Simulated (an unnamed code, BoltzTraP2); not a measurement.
# Carriers in AlN, part 2 of 4

How do electrons and holes move in AlN? Find the band edges, their curvature and the transport coefficients against doping.

unnamed code; DFT LDA, scalar-relativistic, plane waves, PAW.

So far, gap on the ground-state mesh (eV): step 2 (a first look on a coarse mesh) 4.24; step 3 (relaxing cell and atoms, k-mesh 9×9×6, smearing width 0.02 eV) 4.42. The relaxed cell has a = 3.089, c = 4.943 Å (conventional setting).

The database entry behind the starting cell differs from later determinations by our own check (inner coordinate u about 0.002 short), so it need not match the best structure at ambient conditions.

### 4. Tight relaxation

The runs that follow take small differences, which need a base closer to rest than an ordinary relaxation gives.

The input, input.yaml:

```yaml
crystal:
  lattice:
    - [3.08875658, 0.0, 0.0]
    - [-1.54437829, 2.6749416644, 0.0]
    - [0.0, 0.0, 4.9433142928]
  atoms:
    - { symbol: Al, position: [0.3333333333, 0.6666666667, -0.0009915985] }
    - { symbol: Al, position: [0.6666666667, 0.3333333333, 0.4990084015] }
    - { symbol: "N", position: [0.3333333333, 0.6666666667, 0.3809915985] }
    - { symbol: "N", position: [0.6666666667, 0.3333333333, 0.8809915985] }
kpoints:
  mp_grid: { grid: [9, 9, 6] }
hamiltonian:
  xc: lda
scf:
  occupations: { method: fixed }
output:
  forces: true
  stress: true
  eigenvalues: true
relax:
  adjacent_minimum: "off"
  f_tol: 0.001
  max_steps: 60
  cell: { stress_tol: 0.01 }
```

The run is started by

```
> dft run input.yaml --threads 2 --pin off --max-ram 5120MiB --backend cpu --events-out ev --progress --plain --runs-dir out
```

Numbers of over 12 decimals in the logs are rounded to 6 here.

The log of the run:

```text
[...]
Crystal: 4 atoms, lattice volume = 40.843 Å³
Basis set: ecut = 420 eV, 785 PW (Γ)
Bands: 12, of which v1, the nominal top of the filled ones, is band 8 counted from 1 (7 counted from 0)
Symmetry: 12 space group operations
[...]
k-points: 48 of 486 (time reversal used)
[...]
--- Relaxed structure (1 steps of the walk, 1 accepted, 1 SCFs on fresh bases) ---
[...]
cell:  # Å, volume = 40.8429 Å³
    - [3.088757, 0.0, 0.0]
    - [-1.544378, 2.674942, 0.0]
    - [0.0, 0.0, 4.9433142928]
  atoms:
    - { symbol: Al, position: [0.333333, 0.666667, -0.000991599] }
    - { symbol: Al, position: [0.666667, 0.333333, 0.499008] }
    - { symbol: N, position: [0.333333, 0.666667, 0.380992] }
    - { symbol: N, position: [0.666667, 0.333333, 0.880992] }
[key lines of the parts left out:]
SCF converged after 4 iterations
Free energy (F): -1779.714169 eV
Fermi energy:    7.101841 eV
P = ⅓ Tr σ = -0.0053 GPa (-0.053 kbar)
```

Elapsed: 2.6 s, on 2 threads of Arm Neoverse V2, shared host; peak memory 0.3 GiB.

Little changed from the start: no atom moved by 0.005 Å and no cell edge by 0.1 %.

### 5. Band mesh and path

A mesh of 24×24×12 points at fixed density shows where the extrema lie and feeds the interpolation.

input.yaml, the sections that differ from step 4:

```yaml
kpoints:
  mp_grid: { grid: [9, 9, 6] }
  band_path:
    path:
      - [[0.0, 0.0, 0.0], [0.5, 0.0, 0.0], [0.33333333, 0.33333333, 0.0], [0.0, 0.0, 0.0], [0.0, 0.0, 0.5], [0.5, 0.0, 0.5], [0.33333333, 0.33333333, 0.5], [0.0, 0.0, 0.5]]
      - [[0.5, 0.0, 0.5], [0.5, 0.0, 0.0]]
      - [[0.33333333, 0.33333333, 0.5], [0.33333333, 0.33333333, 0.0]]
    npoints: 8
scf:
  occupations: { method: gaussian, width: 0.01 }
  n_extra_bands: 10
output:
  eigenvalues: true
  boltztrap: { nscf_kmesh: [24, 24, 12] }
checkpoint:
  read: start.run
  write: ck
  compress: false
  write_wavefunctions: false
  write_every: 100000
# crystal, hamiltonian: as in step 4
# relax: removed
```

The log of the run:

```text
[...]
Crystal: 4 atoms, lattice volume = 40.843 Å³
Basis set: ecut = 420 eV, 785 PW (Γ)
Bands: 18, of which v1, the nominal top of the filled ones, is band 8 counted from 1 (7 counted from 0)
Symmetry: 12 space group operations
[...]
k-points: 48 of 486 (time reversal used)
[...]
SCF iter   1: F=—  HF=-1779.714169 eV  |F-HF|=—  |Δ(HF+E_count)|=         —  Δρ=3.08e-8  dr2=2.52e-13  ethr=5.69e-9  ⟨swp⟩=3.0  Hψ=7464  notcnv=0
eigensolver tolerance schedule: the retry pair's looser diagonalisation over-reported the residual by 3608921.91 of it (diagonalisation noise at an unbounded share of the residual, at the tolerance the schedule requests for it); recorded, not acted on — ethr = c·dr2/N_el stays at c = 1.0e-1
[...]
SCF iter   6: F=-1779.714169 eV  HF=-1779.714169 eV  |F-HF|=0.00e0  |Δ(HF+E_count)|=    0.00e0  Δρ=4.91e-10  dr2=6.26e-17  ethr=1.00e-12  ⟨swp⟩=1.0  Hψ=1920  notcnv=0
SCF 1 converged in 6 iterations: F = -1779.714169 eV  dr2 = 6.26e-17
[...]
NSCF: frozen V_eff on 75 k-points
[...]
SCF converged after 6 iterations
Free energy (F): -1779.714169 eV
[...]
Internal energy: -1779.714169 eV  (E = F + TS)
E sigma→0 (E₀):  -1779.714169 eV
Fermi energy:    9.310080 eV
[...]
--- Band table (eV; the first three rows and the last of 48) ---
  k-point 0: bands = [... 4 lower, 6.2152, 6.8738, 6.8738, 7.1018, 11.5183, 13.8382, 17.7582, 18.2127, ... 6 higher]
  k-point 1: bands = [... 4 lower, 6.2569, 6.5043, 6.8270, 6.8270, 11.9953, 13.9125, 17.5789, 18.1808, ... 6 higher]
  k-point 2: bands = [... 4 lower, 6.3718, 6.3718, 6.7013, 6.7013, 12.9247, 13.9978, 17.2848, 18.2327, ... 6 higher]
  k-point 47: bands = [... 4 lower, 3.1179, 3.1179, 6.2950, 6.2950, 14.4627, 14.4627, 14.9356, 14.9356, ... 6 higher]
```

The job ended after 11 s (2 threads; peak memory 0.36 GiB).

The electronic bands at the labelled points (eV, zero at the Fermi level of the run; v1 is the highest filled band, c1 the lowest empty one):

```
    point     v4     v3     v2     v1    c1    c2    c3    c4
        Γ  -3.10  -2.44  -2.44  -2.21  2.21  4.53  8.45  8.90
  halfway  -4.70  -3.82  -2.66  -2.64  4.08  5.38  5.87  7.86
        M  -5.63  -4.35  -4.04  -2.92  3.53  3.53  6.07  8.07
  halfway  -5.38  -5.28  -4.13  -3.78  3.21  4.88  6.71  7.85
        K  -6.06  -4.74  -4.65  -4.65  2.72  6.10  7.46  7.46
  halfway  -5.64  -3.94  -3.14  -2.81  4.72  5.20  6.31  6.95
        Γ  -3.10  -2.44  -2.44  -2.21  2.21  4.53  8.45  8.90
  halfway  -3.00  -3.00  -2.54  -2.54  3.14  4.66  8.10  8.87
        A  -2.78  -2.78  -2.78  -2.78  4.40  4.40  8.13  8.13
  halfway  -3.85  -3.85  -3.28  -3.28  4.33  4.33  7.32  7.32
        L  -3.71  -3.71  -3.60  -3.60  3.07  3.07  7.01  7.01
  halfway  -5.04  -5.04  -3.16  -3.16  3.92  3.92  6.96  6.96
        H  -6.19  -6.19  -3.02  -3.02  5.15  5.15  5.63  5.63
  halfway  -4.10  -4.10  -3.46  -3.46  4.51  4.51  7.30  7.30
        A  -2.78  -2.78  -2.78  -2.78  4.40  4.40  8.13  8.13
jump to L  -3.71  -3.71  -3.60  -3.60  3.07  3.07  7.01  7.01
  halfway  -4.83  -4.17  -3.44  -3.17  2.81  3.64  7.11  7.29
        M  -5.63  -4.35  -4.04  -2.92  3.53  3.53  6.07  8.07
jump to H  -6.19  -6.19  -3.02  -3.02  5.15  5.15  5.63  5.63
  halfway  -6.74  -5.25  -3.72  -3.72  3.58  5.96  6.45  6.45
        K  -6.06  -4.74  -4.65  -4.65  2.72  6.10  7.46  7.46
```

The electronic bands as a text plot (rows in eV, shown from -7.9 to 5.6 only):

```
    5.3 | + +      +   ++++ +                  +             +
    4.8 |+   +           ++  +++++++++        + +  +++++     +
    4.2 |   +++   +     +  +      +   +      +   ++     +     +
    3.6 |  +  ++++     +         +     ++   +            ++++
    3.1 | +       +++ +     +   +        +++              ++   +
    2.5 |+           +       + +                         +      +
    2.0 |                     +
    1.4 |
    0.8 |
    0.3 |
   -0.3 |
   -0.9 |
   -1.4 |
   -2.0 |*                   **
   -2.6 |******          ***********                   **
   -3.1 |**  *****      *** ****** ****     ******* **** *****
   -3.7 | ***  *  *    ******    *   *******       ***   ***  *
   -4.3 |    ******** ***   *                      *     ****  *
   -4.8 |  **     * ** *   *      *         *     *       *    **
   -5.4 |    *  ****  *  **        **        *   *     **  ** *
   -6.0 |   * **   ******            *        ***   ***      *  *
   -6.5 |    ******   ***             *            *       *****
   -7.1 |                              *      *****       *  **
   -7.7 |                               ******           *
         Γ      M    K        Γ   A       L    H       A|L M|H  K
```

On this path the gap is direct, 4.42 eV, with the valence top at Γ and the conduction bottom at Γ.

### 6. Locating the extrema

An extremum need not lie on a mesh point. Small steps around each candidate give slope and curvature, and a Newton step moves towards the true extremum.

input.yaml, the sections that differ from step 5:

```yaml
kpoints:
  mp_grid: { grid: [9, 9, 6] }
output:
  eigenvalues: true
  eigenstates:
    kpoints:
      - [0.0, -0.5, 0.333333333]
      - [0.024056261, -0.512028131, 0.333333333]
      - [0.0, -0.479166667, 0.333333333]
      - [0.0, -0.5, 0.371833505]
      - [0.017010345, -0.493773781, 0.333333333]
      - [0.017010345, -0.523236564, 0.333333333]
      - [0.017010345, -0.508505173, 0.360557066]
      - [0.017010345, -0.508505173, 0.306109601]
      - [0.0, -0.485268609, 0.360557066]
      - [0.0, -0.485268609, 0.306109601]
      - [-0.024056261, -0.487971869, 0.333333333]
      - [0.0, -0.520833333, 0.333333333]
      - [0.0, -0.5, 0.294833161]
      - [-0.017010345, -0.506226219, 0.333333333]
      - [-0.017010345, -0.476763436, 0.333333333]
      - [-0.017010345, -0.491494827, 0.306109601]
      - [-0.017010345, -0.491494827, 0.360557066]
      - [0.0, -0.514731391, 0.306109601]
      - [0.0, -0.514731391, 0.360557066]
# crystal, hamiltonian, scf, checkpoint: as in step 5
```

The log of the run:

```text
[...]
Crystal: 4 atoms, lattice volume = 40.843 Å³
Basis set: ecut = 420 eV, 785 PW (Γ)
Bands: 18, of which v1, the nominal top of the filled ones, is band 8 counted from 1 (7 counted from 0)
Symmetry: 12 space group operations
[...]
k-points: 48 of 486 (time reversal used)
[...]
SCF iter   6: F=-1779.714169 eV  HF=-1779.714169 eV  |F-HF|=0.00e0  |Δ(HF+E_count)|=    0.00e0  Δρ=4.91e-10  dr2=6.26e-17  ethr=1.00e-12  ⟨swp⟩=1.0  Hψ=1920  notcnv=0
SCF 1 converged in 6 iterations: F = -1779.714169 eV  dr2 = 6.26e-17
[...]
SCF converged after 6 iterations
Free energy (F): -1779.714169 eV
[...]
Internal energy: -1779.714169 eV  (E = F + TS)
E sigma→0 (E₀):  -1779.714169 eV
Fermi energy:    9.310080 eV
[...]
--- Band table (eV; the first three rows and the last of 48) ---
  k-point 0: bands = [... 4 lower, 6.2152, 6.8738, 6.8738, 7.1018, 11.5183, 13.8382, 17.7582, 18.2127, ... 6 higher]
  k-point 1: bands = [... 4 lower, 6.2569, 6.5043, 6.8270, 6.8270, 11.9953, 13.9125, 17.5789, 18.1808, ... 6 higher]
  k-point 2: bands = [... 4 lower, 6.3718, 6.3718, 6.7013, 6.7013, 12.9247, 13.9978, 17.2848, 18.2327, ... 6 higher]
  k-point 47: bands = [... 4 lower, 3.1179, 3.1179, 6.2950, 6.2950, 14.4627, 14.4627, 14.9356, 14.9356, ... 6 higher]
```

Wall time 2 s (2 threads); peak memory 0.3 GiB.

### 7. Effective masses

Central differences along 13 directions give the curvature at each extremum. Two step lengths are used, which the caption names.

input.yaml, the sections that differ from step 6:

```yaml
output:
  eigenvalues: true
  eigenstates:
    kpoints:
      - [0.0, 0.0, 0.0]
      - [0.003932727, -0.001966364, 0.0]
      - [0.0, 0.003405842, 0.0]
      - [0.0, 0.0, 0.006294023]
      - [0.002780858, 0.001017865, 0.0]
      - [0.002780858, -0.003798723, 0.0]
      - [0.002780858, -0.001390429, 0.004450547]
      - [0.002780858, -0.001390429, -0.004450547]
      [... 204 more points cut here ...]
# crystal, kpoints, hamiltonian, scf, checkpoint: as in step 6
```

The log of the run:

```text
[...]
Crystal: 4 atoms, lattice volume = 40.843 Å³
Basis set: ecut = 420 eV, 785 PW (Γ)
Bands: 18, of which v1, the nominal top of the filled ones, is band 8 counted from 1 (7 counted from 0)
Symmetry: 12 space group operations
[...]
k-points: 48 of 486 (time reversal used)
[...]
SCF iter   6: F=-1779.714169 eV  HF=-1779.714169 eV  |F-HF|=0.00e0  |Δ(HF+E_count)|=    0.00e0  Δρ=4.91e-10  dr2=6.26e-17  ethr=1.00e-12  ⟨swp⟩=1.0  Hψ=1920  notcnv=0
SCF 1 converged in 6 iterations: F = -1779.714169 eV  dr2 = 6.26e-17
[...]
SCF converged after 6 iterations
Free energy (F): -1779.714169 eV
[...]
Internal energy: -1779.714169 eV  (E = F + TS)
E sigma→0 (E₀):  -1779.714169 eV
Fermi energy:    9.310080 eV
[...]
--- Band table (eV; the first three rows and the last of 48) ---
  k-point 0: bands = [... 4 lower, 6.2152, 6.8738, 6.8738, 7.1018, 11.5183, 13.8382, 17.7582, 18.2127, ... 6 higher]
  k-point 1: bands = [... 4 lower, 6.2569, 6.5043, 6.8270, 6.8270, 11.9953, 13.9125, 17.5789, 18.1808, ... 6 higher]
  k-point 2: bands = [... 4 lower, 6.3718, 6.3718, 6.7013, 6.7013, 12.9247, 13.9978, 17.2848, 18.2327, ... 6 higher]
  k-point 47: bands = [... 4 lower, 3.1179, 3.1179, 6.2950, 6.2950, 14.4627, 14.4627, 14.9356, 14.9356, ... 6 higher]
```

Wall time 6.2 s (2 threads); peak memory 0.3 GiB.

This step gave:

```
gap                             : 4.417 eV
least direct gap at the extrema : 4.417 eV
```

Principal masses from central differences at 0.008 and 0.03 1/Å; none where several bands meet, where no mass tensor could be fitted or where the gap at the point is too small for a parabola. Band extrema:

```
      band          point      k1      k2      k3  valleys in the zone  degeneracy  E - E_VBM (eV)  direct gap there (eV)  m1 (m_e)  m2 (m_e)  m3 (m_e)  DOS mass of one valley (m_e)  conductivity mass (m_e)  non-parabolicity (1/eV)
conduction              Γ       0       0       0                    1           1           4.417                  4.417     0.309      0.32      0.32                         0.316                    0.316                        -
conduction  (0,-0.5,0.33)       0    -0.5  0.3336                    6           1           4.916                  6.021     0.405     0.451     0.816                          0.53                    0.507                        -
conduction              K  0.3333  0.3333       0                    2           1           4.924                  7.366     0.388      0.63      0.63                         0.536                    0.522                        -
   valence              Γ       0       0       0                    1           1               0                  4.417     0.255      4.59      4.59                          1.75                    0.687                        -
```

Cartesian directions of the cell. Directional masses, by row:

```
      band          point  branch from the edge  offset from the edge (eV)  m along 100 (m_e)  m along 010 (m_e)  m along 001 (m_e)  m along 110 (m_e)  m along 101 (m_e)  m along 011 (m_e)  m along 111 (m_e)
conduction              Γ                     1                          0               0.32               0.32              0.309               0.32              0.314              0.314              0.316
conduction  (0,-0.5,0.33)                     1                          0              0.451              0.816              0.405              0.581              0.427              0.541              0.507
conduction              K                     1                          0              0.632              0.632               0.39              0.632              0.479              0.479               0.52
   valence              Γ                     1                          0               4.41               4.41              0.254               4.41              0.481              0.481              0.697
```

The refined gap is 4.417 eV, within a few meV of the value on the ground-state mesh.

(Part 2 of 4 ends here.)

[Launcher and loader lines and one remark on files are left out of these logs.]

[Logs are printed without paths, hosts, clocks, repeated set-up lines and the standing remarks that a program may print on its own settings, such as how far it seeks lower states.]

[Hosts, paths, dates, database ids (printed as entryN), source tags and the programs' standing remarks are cut or masked in the printed files.]
